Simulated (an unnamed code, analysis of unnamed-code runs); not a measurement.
**V_O (F centre) in Li2O (Fm-3m): configuration coordinates and capture (+1/0)**

How strongly does a change of charge at V_O (F centre) couple to the lattice of Li2O (Fm-3m)? We take a cell of 135 host atoms with 1 O taken out, with the states relaxed beforehand.

Main program and level: unnamed code; plane-wave PAW DFT, LDA; two charge states of a defect supercell on the line between their minima, with what follows for optical transitions and capture.

### Step 1. The starting structure

The cell holds 134 atoms: 90 Li and 44 O. Cell: a = 9.533 Å, b = 9.533 Å, c = 15.888 Å, α = 60.0°, β = 60.0°, γ = 60.0°. It derives from Li2O (space group Fm-3m). Nearest the centre at fractional (0.333, 0.667, 0.600): Li25 at 2.02 Å, Li37 at 2.03 Å, Li41 at 2.03 Å, Li86 at 2.03 Å, Li67 at 2.03 Å, Li22 at 2.03 Å, Li71 at 2.04 Å, Li83 at 2.04 Å.

Screening for the image-charge correction: ε∞ = 2.93, ε0 = 6.74, computed on the host (DFPT, PBEsol, on the LDA cell), and a cell off the functional's own equilibrium shifts the ionic part.

The cell's shortest repeat is 9.5 Å.

Found beforehand by place-levels on the two relaxed states: the level (+1/0) lies 2.51 eV above the valence top of a gap of 4.96 eV (LDA).

### Step 2. Charge 0 at its own minimum

This point is the zero of the line: the relaxed structure of the state that holds the electron.

The input, cc1.q0.l0/input.yaml:

```yaml
crystal:
  lattice:
    - [0.0, 6.74086182, 6.74086182]
    - [6.74086182, 0.0, 6.74086182]
    - [11.23476969, 11.23476969, 0.0]
  atoms:
    - { symbol: Li, position: [0.25058824326, 0.24991782389, 0.14953374067] }
    - { symbol: Li, position: [0.0839821493, 0.08286361586, 0.04953724267] }
[... 5 atom lines left out ...]
    - { symbol: Li, position: [0.08316178651, 0.08374543666, 0.44876489667] }
[... 1 atom line left out ...]
    - { symbol: Li, position: [0.24893720587, 0.24888856382, 0.7505893523] }
    - { symbol: Li, position: [0.08315582972, 0.08337914096, 0.65028528157] }
    - { symbol: O, position: [-0.00109234246, 0.00138249638, 0.59960953073] }
[... 9 atom lines left out ...]
    - { symbol: Li, position: [0.24708089475, 0.57949254468, 0.54730994331] }
[... 2 atom lines left out ...]
    - { symbol: Li, position: [0.24724496258, 0.5794996827, 0.75582313318] }
    - { symbol: Li, position: [0.08295984015, 0.41560365138, 0.65046850207] }
[... 2 atom lines left out ...]
    - { symbol: Li, position: [0.08309279654, 0.41549388185, 0.85001196955] }
[... 4 atom lines left out ...]
    - { symbol: Li, position: [0.24940155832, 0.91730065077, 0.34927496571] }
[... 2 atom lines left out ...]
    - { symbol: Li, position: [0.24729367538, 0.92698763727, 0.54732603299] }
[... 2 atom lines left out ...]
    - { symbol: Li, position: [0.24885915637, 0.91735682867, 0.75063257289] }
    - { symbol: Li, position: [0.07296092624, 0.75327542752, 0.65188991348] }
    - { symbol: O, position: [-0.00112009478, 0.6663695479, 0.59959703071] }
[... 1 atom line left out ...]
    - { symbol: Li, position: [0.08329585521, 0.75069036769, 0.84991792235] }
    - { symbol: O, position: [-0.00153213242, 0.66625926796, 0.80103976334] }
[... 8 atom lines left out ...]
    - { symbol: O, position: [0.33403141758, 0.00183686226, 0.39816459118] }
[... 2 atom lines left out ...]
    - { symbol: O, position: [0.33392990686, 0.00146680356, 0.59959468391] }
[... 9 atom lines left out ...]
    - { symbol: Li, position: [0.59456243819, 0.57949115105, 0.54743096406] }
[... 2 atom lines left out ...]
    - { symbol: Li, position: [0.58452972368, 0.58125817275, 0.7506456445] }
    - { symbol: Li, position: [0.42085156503, 0.40518886473, 0.65191969318] }
    - { symbol: O, position: [0.33394773557, 0.3312622974, 0.59962497198] }
[... 1 atom line left out ...]
    - { symbol: Li, position: [0.41827080725, 0.41529132188, 0.85008247735] }
    - { symbol: O, position: [0.33381593654, 0.33084198329, 0.80108016266] }
[... 6 atom lines left out ...]
    - { symbol: Li, position: [0.58487441647, 0.91736349302, 0.54860770928] }
    - { symbol: Li, position: [0.42102085406, 0.75322814333, 0.4430365973] }
    - { symbol: O, position: [0.33408636289, 0.66649549812, 0.39815525584] }
[... 1 atom line left out ...]
    - { symbol: Li, position: [0.42093427099, 0.75348925022, 0.65196245279] }
[... 2 atom lines left out ...]
    - { symbol: O, position: [0.33385822081, 0.66619944133, 0.80106537461] }
[... 24 atom lines left out ...]
    - { symbol: Li, position: [0.91644981174, 0.58151198588, 0.75056135292] }
    - { symbol: Li, position: [0.75110487509, 0.41565478602, 0.65033842162] }
    - { symbol: O, position: [0.66895543098, 0.33133371448, 0.59960679638] }
[... 9 atom lines left out ...]
    - { symbol: Li, position: [0.91685420661, 0.91713981489, 0.54881183938] }
[... 1 atom line left out ...]
    - { symbol: O, position: [0.66940403597, 0.66648524207, 0.39815563388] }
    - { symbol: Li, position: [0.91651794035, 0.91712559446, 0.75059284154] }
[... 1 atom line left out ...]
    - { symbol: O, position: [0.66897478394, 0.66636626721, 0.59961762704] }
[... 2 atom lines left out ...]
    - { symbol: O, position: [0.66707596161, 0.66608161905, 0.80001743201] }
  host:
    repeats: [3, 3, 5]
    atoms:
      - { symbol: Li, position: [0.75, 0.75, 0.75] }
      - { symbol: Li, position: [0.25, 0.25, 0.25] }
      - { symbol: O, position: [0.0, 0.0, 0.0] }
basis:
  ecutwfc: 420
  xc_grid: 2
hamiltonian:
  xc: lda
kpoints:
  mp_grid: { grid: [1, 1, 1] }
scf:
  occupations: { method: fermi_dirac, width: 0.01 }
  max_iter: 100
output:
  forces: true
  charged_corrections:
    epsilon: 2.93
    static_epsilon: 6.74
    defect_position: [0.333333, 0.666667, 0.6]
  eigenvalues: true
checkpoint:
  read: "../q0.relax_smeared.run"
  write: "../cc1.q0.l0.run"
  compress: false
  write_wavefunctions: false
  write_every: 100000
```

Command:

```bash
> dft run input.yaml --threads 4 --pin off --max-ram 7536MiB --backend cpu --events-out ev --progress --plain --runs-dir out
```

Numbers of over 12 decimals in the logs are rounded to 6 here.

The log of the run:

```text
[... repeated set-up lines and file paths are left out, and long positions are rounded to six places ...]
Engine: dft, x86_64-unknown-linux-gnu
Pseudopotentials: kind: paw
Pseudopotential: Li, paw, valence charge 3, recommended cutoff 420 eV (normal), Li.paw
Pseudopotential: O, paw, valence charge 6, recommended cutoff 420 eV (normal), O.paw
Functional definition: SPW92
  exchange = slater_x
  correlation = pw_c
Crystal: 134 atoms, lattice volume = 1020.998 Å³
Basis set: ecut = 420 eV, 19973 PW (Γ), exchange–correlation on 128×128×216 points (8 copies of the dense FFT grid, shifted against one another)
Bands: 401, of which v1, the nominal top of the filled ones, is band 267 counted from 1 (266 counted from 0)
Symmetry: 1 space group operations
Space group: P1 (ITA 1), of the structure as read, at distance tolerance 1.0e-4 Å
k-points: 1
Non-local potential: Li, projectors of the file, l = 0: 3, l = 1: 2, l = 2: 1
Non-local potential: O, projectors of the file, l = 0: 2, l = 1: 2, l = 2: 1
PAW form: soft (Blöchl's): semilocal exchange-correlation on the pseudo side does not see the compensation charge
PAW frozen core: O, regenerated for the run's functional, and the local potential with it (the file was generated under x = pbe(κ = 0.804, μ = 0.219515), c = pbe(β = 0.066725))
PAW one-centre angular grid: Li, 110 points (default); XC on 64 Gauss nodes
PAW one-centre angular grid: O, 110 points (default); XC on 64 Gauss nodes
Initial density: read from a saved state, or passed on in memory by an earlier SCF of this step, an earlier step, the calling program or the single point that the run made first
Stability of the state it starts from, as read at its close in the unpolarized treatment: not read negative (Ritz values of 1 − χ₀K, real part plus size of imaginary part, from 1.2 to 1.4, by its mixing steps under no symmetry)
Initial wavefunctions: those read from a saved state, or passed on in memory by an earlier step or the calling program
Functional: x = slater, c = lda
SCF iter   1: F=—  HF=-42726.329252 eV  |F-HF|=—  |Δ(HF+E_count)|=         —  Δρ=4.17e-7  dr2=2.66e-9  ethr=1.58e-12  ⟨swp⟩=4.0  Hψ=930  notcnv=0
preconditioner: auto → Resta (q_TF=auto, 2.449 Å⁻¹)  ε∞=3.0  [insulator: Δε(μ)=2.711 eV  Ē_g=15.337 eV  σ=0.010 eV  W_gap=1.00  n_scr=262 (ndim 8)  ℏωp=21.9 eV  f_vac=0.000  D(μ)=0.00/eV (n_scr^D=0)  ε∞_Penn≈3.0]
SCF iter   2: F=-42726.329252 eV  HF=-42726.329252 eV  |F-HF|=8.29e-10  |Δ(HF+E_count)|=  4.73e-10  Δρ=1.71e-7  dr2=1.00e-9  ethr=1.00e-12  ⟨swp⟩=2.0  Hψ=581  notcnv=0
SCF 1 converged in 2 iterations: F = -42726.329252 eV  dr2 = 1.00e-9
  greatest PAW one-centre occupation: 1.001 electrons in one spin orbital (limit 2), on the Li atom at site 6 (counted from 0), in its partial waves of l = 0
SCF converged after 2 iterations
Free energy (F): -42726.329252 eV
Harris-Foulkes:  -42726.329252 eV  (|F-HF|=8.29e-10)
Internal energy: -42726.329252 eV  (E = F + TS)
E sigma→0 (E₀):  -42726.329252 eV
Fermi energy:    7.268787 eV
--- Per-component energies (eV) ---
  E_band       = -7500.163539
  E_kinetic    = 9869.894949
  E_local      = -24804.786084  (includes V_loc(G=0)·N_el)
  E_nonlocal   = -745.714331
  E_hartree    = 8173.602137
  E_xc         = -4259.649041
  E_vxc        = -5498.071463  (∫ρ·V_xc dr)
  E_paw        = -8158.044880  (= ΣΔE_a)
  E_vpaw       = -2668.803025  (= ΣTr[D̂ρ^β])
  E_aug_tail   = 0.112205  (compensation charges beyond the density's cutoff)
  E_ewald      = -22806.008753
  E_core_change = 4.264545  (= ΣΔE_core)
  E_smearing   = -0.000000  (= −TS)
  E_closure    = 0.000000  (closes the sum)
  Σ components = -42726.329252   (vs F -42726.329252, Δ=0.00e0)
--- Forces (eV/Å), atoms counted from 1 ---
  atom   1  Li    -0.00138869     0.00135041    -0.00106121
  atom   2  Li    -0.00289797    -0.00145669     0.00294410
  [... 9 atoms left out ...]
  atom  12  O     -0.00038019    -0.00221553     0.00011097
  [... 9 atoms left out ...]
  atom  22  Li     0.00054069     0.00225163    -0.00038387
  [... 2 atoms left out ...]
  atom  25  Li     0.00295620     0.00217097    -0.00158010
  [... 11 atoms left out ...]
  atom  37  Li     0.00311581    -0.00195227    -0.00092250
  [... 3 atoms left out ...]
  atom  41  Li    -0.00039350     0.00013655     0.00070255
  [... 15 atoms left out ...]
  atom  57  O     -0.00062385     0.00108740     0.00254691
  [... 9 atoms left out ...]
  atom  67  Li    -0.00030906     0.00091184     0.00299982
  [... 3 atoms left out ...]
  atom  71  Li     0.00246390    -0.00079262     0.00217499
  [... 11 atoms left out ...]
  atom  83  Li     0.00528198     0.00178837    -0.00282258
  [... 2 atoms left out ...]
  atom  86  Li    -0.00386696    -0.00381109    -0.00440717
  [... 48 atoms left out ...]
  max |Σ_I F_I| component: 6.11e-6 eV/Å
--- Band table (eV) ---
  k-point 0: bands = ["-38.6653", "-38.6195", "-38.6062", "-38.5556", [... 393 left out ...] "16.6453", "16.6652", "16.6770", "16.6785"]
```

Wall time 3.4 s (4 threads of Intel Xeon 6975P-C (Granite Rapids), shared host); peak memory 1.4 GiB.

### Step 3. The two energy curves

To see how much energy the lattice takes up, both states are solved on one line of structures that joins their minima and runs past them.

Structures on the straight line R(λ) = R₀ + λ (R₁ − R₀), with the centre of mass held: λ = 0 is the minimum of charge 0, λ = 1 that of charge +1. Each run starts from a saved state.

One of them, charge +1, moment 1, at λ = -1:

The input cc1.qp1_M1.lm1/input.yaml repeats cc1.q0.l0/input.yaml but for the atoms, which stand at λ = -1, and these sections:

```yaml
total_charge: 1
magnetization:
  spin_polarized: true
  initial_magnetization: 1
  spin_locking: { lock_magnetization: hard }
output:
  forces: true
  charged_corrections:
    epsilon: 2.93
    static_epsilon: 6.74
    defect_position: [0.333333, 0.666667, 0.6]
checkpoint:
  read: "../qp1_M1.relax_smeared.run"
  write: "../cc1.qp1_M1.lm1.run"
  compress: false
  write_wavefunctions: false
  write_every: 100000
```

The log of the run:

```text
[...]
Warning: checkpoint.read: the run can stay near the saved state's solution: 134 site(s) moved relative to the saved geometry (max |Δs| = 2.559e-2 fractional); [...]
[...]
Crystal: 134 atoms, lattice volume = 1020.998 Å³
Basis set: ecut = 420 eV, 19973 PW (Γ), exchange–correlation on 128×128×216 points (8 copies of the dense FFT grid, shifted against one another)
[...]
E_corr1          = +0.661976  (monopole, q²α_M/2εL)
  F Makov-Payne    = n/a  (the rows are of the electrons' constant alone; dft place-levels tells what screens the charge)
  no potential alignment in this run, which stands beside a crystal: run the host's input off dft write-host-input, and read the two finished runs by dft place-levels (neither reads a slab, a wire or a sheet, whose cell leaves a vacuum)
--- Band table (eV) ---
[...]
[key lines of the parts left out:]
SCF converged after 13 iterations
Magnetization: 1.0000 μB (267.0000 up, 266.0000 down)
Free energy (F): -42730.083163 eV
Fermi energy:    3.643487 (↑ 5.315040, ↓ 3.640136) eV
```

The job ended after 24 s (4 threads; peak memory 2.4 GiB).

One of them, charge 0, at λ = -1:

The input cc1.q0.lm1/input.yaml has the atoms of cc1.qp1_M1.lm1/input.yaml; these sections differ:

```yaml
checkpoint:
  read: "../q0.relax_smeared.run"
  write: "../cc1.q0.lm1.run"
  compress: false
  write_wavefunctions: false
  write_every: 100000
```

Left out against it: total_charge and magnetization.

The log of the run:

```text
[...]
Crystal: 134 atoms, lattice volume = 1020.998 Å³
Basis set: ecut = 420 eV, 19973 PW (Γ), exchange–correlation on 128×128×216 points (8 copies of the dense FFT grid, shifted against one another)
Bands: 401, of which v1, the nominal top of the filled ones, is band 267 counted from 1 (266 counted from 0)
Symmetry: 1 space group operations
[...]
k-points: 1
[...]
atom  57  O     -0.44299688     0.00420419    -0.43750705
  [... 9 atoms left out ...]
  atom  67  Li    -0.49725830     0.49121276     0.50029134
  [... 3 atoms left out ...]
  atom  71  Li    -0.47918282     0.49099994    -0.49038508
  [... 11 atoms left out ...]
  atom  83  Li    -0.51481472    -0.52020616     0.51787482
  [... 2 atoms left out ...]
  atom  86  Li     0.48796715     0.48589263     0.47308873
  [... 48 atoms left out ...]
  max |Σ_I F_I| component: 3.86e-6 eV/Å
--- Band table (eV) ---
[...]
[key lines of the parts left out:]
SCF converged after 8 iterations
Free energy (F): -42725.797677 eV
Fermi energy:    6.590612 eV
```

It took 8.9 s on 4 threads; peak memory 1.4 GiB.

Energies over each state's lowest point (eV):

| λ | Q (amu½ Å) | charge +1, moment 1 | charge 0 |
| --- | --- | --- | --- |
| -1 | -0.929 | 2.1055 | 0.5316 |
| -0.5 | -0.465 | 1.1754 | 0.1306 |
| 0 | 0.000 | 0.5178 | 0.0000 |
| 0.25 | 0.232 | 0.2899 | 0.0327 |
| 0.5 | 0.465 | 0.1283 | 0.1288 |
| 0.75 | 0.697 | 0.0320 | 0.2865 |
| 1 | 0.929 | 0.0000 | 0.5039 |
| 1.5 | 1.394 | 0.1245 | 1.1090 |
| 2 | 1.859 | 0.4912 | 1.9222 |

The 18 points took 4.1 min together, 9.4 s each at the median.

On a common scale the upper curve is charge +1 with an electron at the conduction bottom, so its minimum is set 2.44 eV (gap less level) over that of charge 0.

### Step 4. The curves put together

Each curve is fitted by a parabola E = ½ Ω² Q² through its own minimum; ħΩ is the phonon energy of the one effective mode and S = relaxation energy / ħΩ its Huang–Rhys factor.

ΔQ = 0.929 amu½ Å, ΔR = 0.339 Å, so the mode's mass is 7.5 amu.

| state | ħΩ (meV) | relaxation energy (eV) | S | largest miss of the parabola (meV) |
| --- | --- | --- | --- | --- |
| charge +1, moment 1 | 71.2 | 0.518 | 7.28 | 32.2 |
| charge 0 | 68.7 | 0.504 | 7.34 | 44.6 |

The fit is rough: for the lower state it misses by up to 45 meV, the two points next to the minimum give ħΩ = 71 meV, and relaxation energy and ΔQ alone give 70 meV.

Move from the lower to the upper state's minimum by atom:

| atom | x (Å) | y (Å) | z (Å) | size |
| --- | --- | --- | --- | --- |
| Li25 | 0.060 | 0.059 | -0.059 | 0.103 |
| Li67 | -0.057 | 0.058 | 0.057 | 0.099 |
| Li83 | -0.056 | -0.057 | 0.057 | 0.098 |
| Li37 | 0.058 | -0.056 | 0.055 | 0.098 |
| Li22 | -0.055 | -0.055 | -0.057 | 0.096 |
| Li41 | 0.055 | -0.056 | -0.055 | 0.096 |
| Li71 | -0.055 | 0.054 | -0.053 | 0.094 |
| Li86 | 0.052 | 0.053 | 0.054 | 0.092 |
| Li44 | 0.034 | 0.000 | -0.002 | 0.034 |
| Li11 | 0.032 | 0.005 | -0.006 | 0.033 |
| Li8 | -0.006 | -0.032 | 0.002 | 0.033 |
| Li34 | -0.002 | -0.032 | 0.001 | 0.032 |

### Step 5. Vertical changes of charge, corrected

In an optical transition the ions can't follow, so only the electrons screen the change of charge; place-levels corrects the end points with that in mind.

The input, cc1.vertical.yaml:

```yaml
host:
  run: host.point.run
  levels_from: { run: edges.point.run }
states: [qp1_M1.point.run, q0.point.run]
geometry_from:
  qp1_M1.point.run: qp1_M1.relax_smeared.run
  q0.point.run: q0.relax_smeared.run
  host.point.run: host.relax.run
  cc1.qp1_M1.l1.run: qp1_M1.relax_smeared.run
  cc1.q0.l0.run: q0.relax_smeared.run
chemical_potentials:
  O:
    energy: -552.351713
    dataset: "<sha256 of the dataset>"
epsilon: 2.93
static_epsilon: 6.74
vertical:
  - { from: cc1.qp1_M1.l1.run, to: cc1.q0.l1.run, alignment: { sites: { defect_position: [0.333333, 0.666667, 0.6] } } }
  - { from: cc1.q0.l0.run, to: cc1.qp1_M1.l0.run, alignment: { sites: { defect_position: [0.333333, 0.666667, 0.6] } } }
```

Command:

```bash
> dft place-levels cc1.vertical.yaml -- --threads 4 --pin off --max-ram 7536MiB
```

The log of the run:

```text
[...]
(+1/0) 2.513 eV above the valence edge, 2.445 eV under the conduction edge
formation energy of charge +1: +4.665 eV with the Fermi level at the valence edge
formation energy of charge 0: +7.177 eV with the Fermi level at the valence edge
vertical +1 to 0: -1.585 eV against the conduction edge, +3.372 eV against the valence edge
  from vertical[0].from (cc1.qp1_M1.l1.run) to vertical[0].to (cc1.q0.l1.run): correction +0.154 eV (with +0.000 eV of the moments' energy among images, +0.000 omitted), at epsilon 2.93, the first's at 6.74; [...]
  one-particle level at charge +1: +2.358 eV over the valence edge, correction -0.475 eV
  of that level: its mesh has one k-point along a cell vector, or a list of points, so that it can be tenths of an eV off: output.eigenstates.nscf_kmesh removes part of the error, and two divisions an axis in kpoints.mp_grid remove most of it
  one-particle level at charge 0: +4.455 eV over the valence edge, correction +0.783 eV
[...]
vertical 0 to +1: +3.322 eV against the conduction edge, -1.635 eV against the valence edge
[...]
charge 0: +0.000 eV for its dipole among its images, +0.000 omitted
  of states[0] (qp1_M1.point.run): how wide its charge is, is not read beside other atoms or cores, and a band state would take no correction. [...]
  of states[1] (q0.point.run): its only k-point is the zone centre, where a defect's energies can be off by tenths of an eV or more: see "From the zone centre to a mesh" in the quickstart
  of vertical[0].from (cc1.qp1_M1.l1.run): its only k-point is the zone centre, where a defect's energies can be off by tenths of an eV or more: see "From the zone centre to a mesh" in the quickstart; stability_check_not_made
  of vertical[0].to (cc1.q0.l1.run): its only k-point is the zone centre, where a defect's energies can be off by tenths of an eV or more: see "From the zone centre to a mesh" in the quickstart
  of vertical[1].from (cc1.q0.l0.run): its only k-point is the zone centre, where a defect's energies can be off by tenths of an eV or more: see "From the zone centre to a mesh" in the quickstart
  of vertical[1].to (cc1.qp1_M1.l0.run): its only k-point is the zone centre, where a defect's energies can be off by tenths of an eV or more: see "From the zone centre to a mesh" in the quickstart
```

The job ended after 0.43 s (4 threads).

Vertical changes of charge, corrected (eV). The first two columns give the cost with the electron taken from or given to that edge; the vertical level is the first column, with its sign turned where an electron leaves. One-particle levels count from the valence top, with their correction in brackets; a star marks one that the program finds not clear of the host's bands.

| charges | cost, electron at the valence top | cost, electron at the conduction bottom | correction | one-particle level, first charge | second charge |
| --- | --- | --- | --- | --- | --- |
| +1 to 0 | 3.37 | -1.59 | 0.15 | 2.36 (-0.48) | 4.46 (+0.78) |
| 0 to +1 | -1.64 | 3.32 | 0.56 | 2.84 (+0.08) | 0.53 (-1.20) |

(Part 1 of 2 ends here.)

[Logs are printed without paths, hosts, clocks, repeated set-up lines and the standing remarks that a program may print on its own settings, such as how far it seeks lower states.]

[Hosts, paths, dates, database ids (printed as entryN), source tags and the programs' standing remarks are cut or masked in the printed files.]

[For some hosts the program warned that the k-mesh of the response run may be too coarse for force constants and the static dielectric constant; such warnings are not shown here.]
